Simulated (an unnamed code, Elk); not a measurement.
**Optical response of a layer of MoSeS (model structure)**

Aim: how much light one layer of MoSeS (model structure) absorbs, and at which energies. The structure is a model built here, which may or may not match a known phase. The cell is first relaxed with the unnamed code.

Calculated with Elk 11.2.3 (patched build); DFT, PBE, all-electron APW+lo, Dirac cores, scalar-relativistic bands, independent-particle optical response without local fields.

## Step 1: The structure

The cell holds 3 atoms: 1 Mo, 1 Se and 1 S. Its edges and angles: a = 3.289 Å, b = 3.289 Å, c = 30.142 Å, α = 90.0°, β = 90.0°, γ = 60.0°. The S of the upper face replaced by Se in a single layer of MoS2. Vacuum lies along c. The height across the vacuum is the one that the program set for its solve, not the one typed.

Coordinates:

```cif
data_structure
_symmetry_space_group_name_H-M 'P 1'
_symmetry_Int_Tables_number 1
_cell_length_a 3.2886
_cell_length_b 3.2886
_cell_length_c 30.1418
_cell_angle_alpha 90.000
_cell_angle_beta 90.000
_cell_angle_gamma 60.000
_cell_volume 282.31
loop_
_atom_site_label
_atom_site_type_symbol
_atom_site_fract_x
_atom_site_fract_y
_atom_site_fract_z
_atom_site_occupancy
Mo1 Mo 0.33333 0.33333 0.31613 1
Se2 Se 0.66667 0.66667 0.36873 1
S3 S 0.00000 0.00000 0.26353 1
```

## Step 2: Relaxation

Spectra hang on bond lengths, so the cell is first brought to its minimum.

This step: DFT, PBE, plane-wave PAW, default files, scalar-relativistic, relaxation (unnamed code).

File input.yaml:

```yaml
crystal:
  lattice:
    - [3.2886057701, 2.9e-09, 0.0]
    - [1.6443028825, 2.8480161414, 0.0]
    - [0.0, 0.0, 19.05749833]
  atoms:
    - { symbol: Mo, position: [0.3333333333, 0.3333333333, 0.5] }
    - { symbol: Se, position: [0.6666666667, 0.6666666667, 0.58319284] }
    - { symbol: S, position: [0.0, 0.0, 0.41680716] }
  periodic: [true, true, false]
kpoints:
  mp_grid: { grid: [8, 8, 1] }
scf:
  occupations: { method: fermi_dirac, width: 0.05 }
hamiltonian:
  xc: pbe
output:
  forces: true
  stress: true
relax:
  f_tol: 0.02
  max_steps: 50
  cell: {}
```

The run is started by

```sh
> dft run input.yaml --threads 4 --pin off --max-ram 8192MiB --backend cpu --events-out ev --progress --plain --runs-dir out
```

Numbers of over 12 decimals in the logs are rounded to 6 here.

Output:

```text
Warning: crystal.periodic: the lattice vector that does not repeat stood 0.000° off the slab's normal, 19.057 Å along it as the deck builds it. The run solves the slab on a vector along the normal, 30.142 Å long, with every atom where it was (on the deck's vector they left 15.89 Å outside them, and the widest stretch free of ions among them is 1.59 Å). A fractional position that the run reports is one of the run's ce [...]
crystal.periodic: the lattice vector that does not repeat stood 0.000° off the slab's normal, 19.057 Å along it as the deck builds it. The run solves the slab on a vector along the normal, 30.142 Å long, with every atom where it was (on the deck's vector they left 15.89 Å outside them, and the widest stretch free of ions among them is 1.59 Å). A fractional position that the run reports is one of the run's cell, which [...]
Engine: dft, aarch64-unknown-linux-gnu
Pseudopotentials: kind: paw
Pseudopotential: Mo, paw, valence charge 14, recommended cutoff 420 eV (normal), Mo.paw
Pseudopotential: Se, paw, valence charge 16, recommended cutoff 420 eV (normal), Se.paw
Pseudopotential: S, paw, valence charge 6, recommended cutoff 420 eV (normal), S.paw
Functional definition: PBE
  parameter kappa = 0.804
  parameter beta = 0.066725
  exchange = pbe_x(kappa = kappa, mu = beta*pi^2/3)
  correlation = pbe_c(beta = beta)
Crystal: 3 atoms, lattice volume = 282.308 Å³
Basis set: ecut = 420 eV, 5609 PW (Γ), exchange–correlation on 48×48×432 points (8 copies of the dense FFT grid, shifted against one another)
Bands: 22, of which v1, the nominal top of the filled ones, is band 18 counted from 1 (17 counted from 0)
Symmetry: 6 space group operations
Space group: P3m1 (ITA 156), of the structure as read, at distance tolerance 6.6e-5 Å
k-points: 10 of 64 (time reversal used)
Non-local potential: Mo, projectors of the file, l = 0: 3, l = 1: 2, l = 2: 2, l = 3: 1
Non-local potential: Se, projectors of the file, l = 0: 2, l = 1: 2, l = 2: 3, l = 3: 1
Non-local potential: S, projectors of the file, l = 0: 2, l = 1: 2, l = 2: 2
PAW form: soft (Blöchl's): semilocal exchange-correlation on the pseudo side does not see the compensation charge
PAW one-centre angular grid: Mo, 590 points (default); XC on 64 Gauss nodes
PAW one-centre angular grid: Se, 590 points (default); XC on 64 Gauss nodes
PAW one-centre angular grid: S, 110 points (default); XC on 64 Gauss nodes
Initial density: superposition of atomic densities (neutral atoms: chi_scale 0, normalization atom), corrected by the library's trained network
Initial wavefunctions: pseudopotential atomic-orbital guess
Functional: x = pbe(κ = 0.804, μ = 0.219515), c = pbe(β = 0.066725)
SCF iter   1: F=—  HF=-11328.576556 eV  |F-HF|=—  |Δ(HF+E_count)|=         —  Δρ=3.28e-3  dr2=1.21e-1  ethr=1.77e-3  ⟨swp⟩=13.7  Hψ=1772  notcnv=0
preconditioner: auto → LDOS  [insulator: Δε(μ)=0.264 eV  Ē_g=7.633 eV  σ=0.050 eV  W_gap=0.78  n_scr=18 (ndim 8)  ℏωp=9.4 eV  f_vac=0.769  D(μ)=1.37/eV (n_scr^D=8)  ε∞_Penn≈2.5  β→1.0]
SCF iter   2: F=—  HF=-11328.568484 eV  |F-HF|=—  |Δ(HF+E_count)|=   8.07e-3  Δρ=1.55e-3  dr2=1.84e-2  ethr=3.36e-4  ⟨swp⟩=3.5  Hψ=455  notcnv=0
SCF iter   3: F=—  HF=-11328.565978 eV  |F-HF|=—  |Δ(HF+E_count)|=   2.51e-3  Δρ=2.00e-4  dr2=2.16e-4  ethr=5.12e-5  ⟨swp⟩=3.0  Hψ=360  notcnv=0
SCF iter   4: F=—  HF=-11328.566054 eV  |F-HF|=—  |Δ(HF+E_count)|=   7.65e-5  Δρ=5.32e-5  dr2=1.05e-5  ethr=5.99e-7  ⟨swp⟩=3.4  Hψ=507  notcnv=0
SCF iter   5: F=—  HF=-11328.566065 eV  |F-HF|=—  |Δ(HF+E_count)|=   1.06e-5  Δρ=1.39e-5  dr2=1.22e-6  ethr=2.90e-8  ⟨swp⟩=3.4  Hψ=414  notcnv=0
SCF iter   6: F=-11328.566065 eV  HF=-11328.566065 eV  |F-HF|=1.55e-7  |Δ(HF+E_count)|=   5.05e-7  Δρ=4.52e-6  dr2=5.10e-8  ethr=2.78e-10  ⟨swp⟩=6.1  Hψ=1378  notcnv=0
SCF 1 converged in 6 iterations: F = -11328.566065 eV  dr2 = 5.10e-8
  greatest PAW one-centre occupation: 1.000 electrons in one spin orbital (limit 2), on the Se atom at site 1 (counted from 0), in its partial waves of l = 2
relax step   1: F+E_penalty+E_count = -11328.56606549 eV  Δ(F+E_penalty+E_count) = +0.000e0 eV  max|allowed force component| = 2.476e0 eV/Å  Δτ_max = 0.0000 Å  P = +1.012 N/m  Ω = 282.308 Å³  fix = [c, alpha, beta]  reactions: c +0.000 N/m  (6 SCF iters, dr2 threshold 1.00e-7 eV, accepted)
Crystal: 3 atoms, lattice volume = 277.169 Å³
Basis set: ecut = 420 eV, 5513 PW (Γ), exchange–correlation on 48×48×432 points (8 copies of the dense FFT grid, shifted against one another)
Initial density: handed on by an earlier stage of this run
Initial wavefunctions: those handed on with the density
iter 1 solved again at ethr=2.27e-4 eV; its pass at ethr=3.10e-3 eV (dr2=8.18e-2 eV) is discarded
SCF iter   1: F=—  HF=-11328.745956 eV  |F-HF|=—  |Δ(HF+E_count)|=         —  Δρ=4.51e-3  dr2=7.66e-2  ethr=2.27e-4  ⟨swp⟩=3.0  Hψ=1720  notcnv=0
preconditioner: auto → LDOS  [insulator: Δε(μ)=0.272 eV  Ē_g=7.518 eV  σ=0.050 eV  W_gap=0.88  n_scr=18 (ndim 8)  ℏωp=9.5 eV  f_vac=0.763  D(μ)=0.69/eV (n_scr^D=6)  ε∞_Penn≈2.6  β→1.0]
SCF iter   2: F=—  HF=-11328.749088 eV  |F-HF|=—  |Δ(HF+E_count)|=   3.13e-3  Δρ=3.27e-3  dr2=1.07e-1  ethr=2.13e-4  ⟨swp⟩=3.6  Hψ=470  notcnv=0
SCF iter   3: F=—  HF=-11328.735776 eV  |F-HF|=—  |Δ(HF+E_count)|=   1.33e-2  Δρ=8.12e-4  dr2=6.54e-3  ethr=2.13e-4  ⟨swp⟩=3.3  Hψ=403  notcnv=0
SCF iter   4: F=—  HF=-11328.734948 eV  |F-HF|=—  |Δ(HF+E_count)|=   8.28e-4  Δρ=1.68e-4  dr2=1.59e-4  ethr=1.82e-5  ⟨swp⟩=3.1  Hψ=418  notcnv=0
SCF iter   5: F=—  HF=-11328.734878 eV  |F-HF|=—  |Δ(HF+E_count)|=   7.04e-5  Δρ=5.28e-5  dr2=1.51e-5  ethr=4.43e-7  ⟨swp⟩=4.3  Hψ=545  notcnv=0
SCF iter   6: F=—  HF=-11328.734879 eV  |F-HF|=—  |Δ(HF+E_count)|=   1.17e-6  Δρ=1.68e-5  dr2=1.51e-6  ethr=4.18e-8  ⟨swp⟩=3.1  Hψ=422  notcnv=0
SCF iter   7: F=-11328.734880 eV  HF=-11328.734880 eV  |F-HF|=9.64e-8  |Δ(HF+E_count)|=   3.47e-7  Δρ=4.42e-6  dr2=3.66e-8  ethr=8.33e-10  ⟨swp⟩=7.9  Hψ=1089  notcnv=0
SCF 2 converged in 7 iterations: F = -11328.734880 eV  dr2 = 3.66e-8
relax step   2: F+E_penalty+E_count = -11328.73487969 eV  Δ(F+E_penalty+E_count) = -1.688e-1 eV  max|allowed force component| = 3.867e-1 eV/Å  Δτ_max = 0.1283 Å  P = -1.861 N/m  Ω = 277.169 Å³  energy of the carried Pulay correction = +1.327e-4 eV  fix = [c, alpha, beta]  reactions: c -0.000 N/m  (7 SCF iters, dr2 threshold 3.00e-7 eV, accepted)
Crystal: 3 atoms, lattice volume = 272.343 Å³
Basis set: ecut = 420 eV, 5429 PW (Γ), exchange–correlation on 48×48×432 points (8 copies of the dense FFT grid, shifted against one another)
iter 1 solved again at ethr=3.09e-5 eV; its pass at ethr=3.10e-3 eV (dr2=1.11e-2 eV) is discarded
SCF iter   1: F=—  HF=-11328.747432 eV  |F-HF|=—  |Δ(HF+E_count)|=         —  Δρ=1.07e-3  dr2=1.26e-2  ethr=3.09e-5  ⟨swp⟩=2.4  Hψ=1654  notcnv=0
preconditioner: auto → LDOS  [insulator: Δε(μ)=0.287 eV  Ē_g=7.652 eV  σ=0.050 eV  W_gap=0.89  n_scr=18 (ndim 8)  ℏωp=9.5 eV  f_vac=0.764  D(μ)=0.55/eV (n_scr^D=4)  ε∞_Penn≈2.6  β→1.0]
SCF iter   2: F=—  HF=-11328.748864 eV  |F-HF|=—  |Δ(HF+E_count)|=   1.43e-3  Δρ=1.42e-3  dr2=2.46e-2  ethr=3.09e-5  ⟨swp⟩=2.1  Hψ=335  notcnv=0
SCF iter   3: F=—  HF=-11328.745968 eV  |F-HF|=—  |Δ(HF+E_count)|=   2.90e-3  Δρ=1.91e-4  dr2=4.32e-4  ethr=3.09e-5  ⟨swp⟩=2.1  Hψ=312  notcnv=0
SCF iter   4: F=—  HF=-11328.746028 eV  |F-HF|=—  |Δ(HF+E_count)|=   6.01e-5  Δρ=7.64e-5  dr2=5.84e-5  ethr=1.20e-6  ⟨swp⟩=3.4  Hψ=412  notcnv=0
SCF iter   5: F=—  HF=-11328.746008 eV  |F-HF|=—  |Δ(HF+E_count)|=   1.96e-5  Δρ=2.69e-5  dr2=4.48e-6  ethr=1.62e-7  ⟨swp⟩=3.1  Hψ=330  notcnv=0
SCF iter   6: F=—  HF=-11328.746008 eV  |F-HF|=—  |Δ(HF+E_count)|=   9.36e-9  Δρ=1.08e-5  dr2=1.07e-6  ethr=1.25e-8  ⟨swp⟩=3.8  Hψ=506  notcnv=0
SCF iter   7: F=-11328.746008 eV  HF=-11328.746008 eV  |F-HF|=4.46e-8  |Δ(HF+E_count)|=   1.66e-7  Δρ=3.01e-6  dr2=5.80e-8  ethr=8.33e-10  ⟨swp⟩=7.3  Hψ=1048  notcnv=0
SCF 3 converged in 7 iterations: F = -11328.746008 eV  dr2 = 5.80e-8
relax step   3: F+E_penalty+E_count = -11328.74600828 eV  Δ(F+E_penalty+E_count) = -1.113e-2 eV  max|allowed force component| = 3.006e-1 eV/Å  Δτ_max = 0.0202 Å  P = +0.221 N/m  Ω = 272.343 Å³  energy of the carried Pulay correction = +2.594e-4 eV  fix = [c, alpha, beta]  reactions: c +0.000 N/m  (7 SCF iters, dr2 threshold 3.00e-7 eV, accepted)
[...]
relax step   4: F+E_penalty+E_count = -11328.74940419 eV  Δ(F+E_penalty+E_count) = -3.396e-3 eV  max|allowed force component| = 1.695e-2 eV/Å  Δτ_max = 0.0149 Å  P = -0.037 N/m  Ω = 271.631 Å³  energy of the carried Pulay correction = +2.783e-4 eV  fix = [c, alpha, beta]  reactions: c -0.000 N/m  (6 SCF iters, dr2 threshold 3.00e-7 eV, accepted)
Initial wavefunctions: pseudopotential atomic-orbital guess (no wavefunctions were taken with the density)
iter 1 solved again at ethr=6.89e-8 eV; its pass at ethr=3.10e-3 eV (dr2=2.48e-5 eV) is discarded
SCF iter   1: F=—  HF=-11328.749165 eV  |F-HF|=—  |Δ(HF+E_count)|=         —  Δρ=2.38e-5  dr2=2.45e-7  ethr=6.89e-8  ⟨swp⟩=6.6  Hψ=2779  notcnv=0
preconditioner: auto → LDOS  [insulator: Δε(μ)=0.271 eV  Ē_g=7.638 eV  σ=0.050 eV  W_gap=0.87  n_scr=18 (ndim 8)  ℏωp=9.6 eV  f_vac=0.764  D(μ)=0.68/eV (n_scr^D=6)  ε∞_Penn≈2.6  β→1.0]
SCF iter   2: F=—  HF=-11328.749128 eV  |F-HF|=—  |Δ(HF+E_count)|=   3.65e-5  Δρ=4.89e-6  dr2=1.67e-7  ethr=6.81e-10  ⟨swp⟩=3.9  Hψ=553  notcnv=0
SCF iter   3: F=—  HF=-11328.749128 eV  |F-HF|=—  |Δ(HF+E_count)|=   3.39e-8  Δρ=2.25e-6  dr2=7.43e-8  ethr=4.64e-10  ⟨swp⟩=2.9  Hψ=447  notcnv=0
SCF iter   4: F=—  HF=-11328.749128 eV  |F-HF|=—  |Δ(HF+E_count)|=   1.83e-9  Δρ=6.55e-7  dr2=2.48e-9  ethr=2.06e-10  ⟨swp⟩=2.1  Hψ=303  notcnv=0
SCF iter   5: F=—  HF=-11328.749128 eV  |F-HF|=—  |Δ(HF+E_count)|=  1.51e-10  Δρ=1.75e-7  dr2=1.52e-10  ethr=6.88e-12  ⟨swp⟩=3.1  Hψ=498  notcnv=0
SCF iter   6: F=—  HF=-11328.749128 eV  |F-HF|=—  |Δ(HF+E_count)|=  2.89e-10  Δρ=6.02e-8  dr2=2.73e-11  ethr=1.00e-12  ⟨swp⟩=3.0  Hψ=407  notcnv=0
SCF iter   7: F=-11328.749128 eV  HF=-11328.749128 eV  |F-HF|=9.09e-12  |Δ(HF+E_count)|=  4.73e-11  Δρ=1.27e-8  dr2=4.59e-13  ethr=1.00e-12  ⟨swp⟩=9.9  Hψ=1336  notcnv=0
SCF 5 converged in 7 iterations: F = -11328.749128 eV  dr2 = 4.59e-13
relax step   5: F+E_penalty+E_count = -11328.74912822 eV  Δ(F+E_penalty+E_count) = +2.760e-4 eV  max|allowed force component| = 1.691e-2 eV/Å  Δτ_max = 0.0000 Å  P = -0.037 N/m  Ω = 271.631 Å³  fix = [c, alpha, beta]  reactions: c -0.000 N/m  stress off target by 3.69e-2 N/m on what of the cell is left free  SCF on the basis re-selected at this cell (its energy is not comparable with the rows above)  (7 SCF iters)
basis re-selected at this cell: Δ(F+E_penalty+E_count) = +2.760e-4 eV, ΔP = +0.000 N/m vs the last step (what re-selecting the basis moved, of the pressure what is left beyond the Pulay correction that the steps carried, after the strain that the cell walked since its last selection, with what the two solves' SCF thresholds leave and, on support functions, any second-order correction that the steps lacked; it is no m [...]
SCF converged after 7 iterations
Free energy (F): -11328.749128 eV
Harris-Foulkes:  -11328.749128 eV  (|F-HF|=9.09e-12)
Internal energy: -11328.741849 eV  (E = F + TS)
E sigma→0 (E₀):  -11328.745489 eV
Entropy (-TS):   -0.007279 eV (-2.426 meV/atom)
Fermi energy:    -4.844290 eV
--- Per-component energies (eV) ---
  E_band       = -1097.644854
  E_kinetic    = 665.931684
  E_local      = -81621.655622  (includes V_loc(G=0)·N_el)
  E_nonlocal   = -423.907619
  E_hartree    = 40313.365743
  E_xc         = -384.598489
  E_vxc        = -414.372982  (∫ρ·V_xc dr)
  E_paw        = -5713.081566  (= ΣΔE_a)
  E_vpaw       = 69.628739  (= ΣTr[D̂ρ^β])
  E_aug_tail   = -0.000549  (compensation charges beyond the density's cutoff)
  E_ewald      = 35835.204570
  E_smearing   = -0.007279  (= −TS)
  E_closure    = 0.000000  (closes the sum)
  Σ components = -11328.749128   (vs F -11328.749128, Δ=0.00e0)
--- Forces (eV/Å), atoms counted from 1 ---
  atom   1  Mo    -0.00000000    -0.00000000     0.01691219
  atom   2  Se     0.00000000    -0.00000000    -0.00626587
  atom   3  S      0.00000000     0.00000000    -0.01064620
  max |Σ_I F_I| component: 1.20e-7 eV/Å
--- 2D stress c σ (N/m, compression-positive) ---
       -0.036936      -0.000000      -0.000000
       -0.000000      -0.036936      -0.000000
       -0.000000      -0.000000      -0.000000
  P = ½ c Tr σ = -0.0369 N/m
--- Relaxed structure (4 steps of the walk, 4 accepted, 1 SCFs on fresh bases) ---
  F+E_penalty+E_count = -11328.74912822 eV   max|allowed force component| = 1.691e-2 eV/Å   (the final SCF, on the basis selected at the relaxed cell)
  cell:  # Å, volume = 271.6314 Å³
    - [3.225820, 2.866452402264893e-9, 0]
    - [1.612910, 2.793642, 0]
    - [0, 0, 30.141790]
  atoms:
    - { symbol: Mo, position: [0.333333, 0.333333, 0.313393] }
    - { symbol: Se, position: [0.666667, 0.666667, 0.372621] }
    - { symbol: S, position: [-1.6531729145077037e-19, -4.516552396131727e-19, 0.262378] }
```

Elapsed: 9.9 s, on 4 threads of Arm Neoverse V2, shared host; peak memory 0.61 GiB; 26 s of CPU time.

With the open boundary the program solves in a cell lengthened to 30.1 Å along the normal; volumes below are of that cell.

The steps of the relaxation:

```csv
step,energy less that of the first step (eV),largest force component (eV/Å),volume (Å³)
1,0.0000,2.4759,282.31
2,-0.1688,0.3867,277.17
3,-0.1799,0.3006,272.34
4,-0.1833,0.0169,271.63
5*,-0.1831,0.0169,271.63
```

Relaxation steps marked * repeat the geometry before them on a plane-wave basis chosen anew for their cell, so energy and pressure can jump there.

The run keeps the 6 symmetry operations that it works with, so distortions that break them were not tested.

```
cell as run  before  after  change
      a (Å)   3.289  3.226  -1.9 %
      b (Å)   3.289  3.226  -1.9 %
```

The atoms that moved most (Å, along periodic axes as changes of fractional coordinates times the final cell, across vacuum about the mean position):

| atom | dx | dy | dz | length |
| --- | --- | --- | --- | --- |
| Se2 | 0.000 | 0.000 | 0.117 | 0.117 |
| Mo1 | 0.000 | 0.000 | -0.083 | 0.083 |
| S3 | 0.000 | 0.000 | -0.035 | 0.035 |

Final coordinates:

```xyz
3
Lattice="3.2258 0.0000 0.0000 1.6129 2.7936 0.0000 0.0000 0.0000 30.1418" Properties=species:S:1:pos:R:3
Mo    1.6129    0.9312    9.4462
Se    3.2258    1.8624   11.2315
S     0.0000    0.0000    7.9085
```

The relaxation ends with a largest force component of 0.017 eV/Å.

[end of part 1 of 2]

[Machine, clock and banner lines and Python warnings are left out of the logs.]

[Logs are printed without paths, hosts, clocks, repeated set-up lines and the standing remarks that a program may print on its own settings, such as how far it seeks lower states.]

[Hosts, paths, dates, database ids (printed as entryN), source tags and the programs' standing remarks are cut or masked in the printed files.]
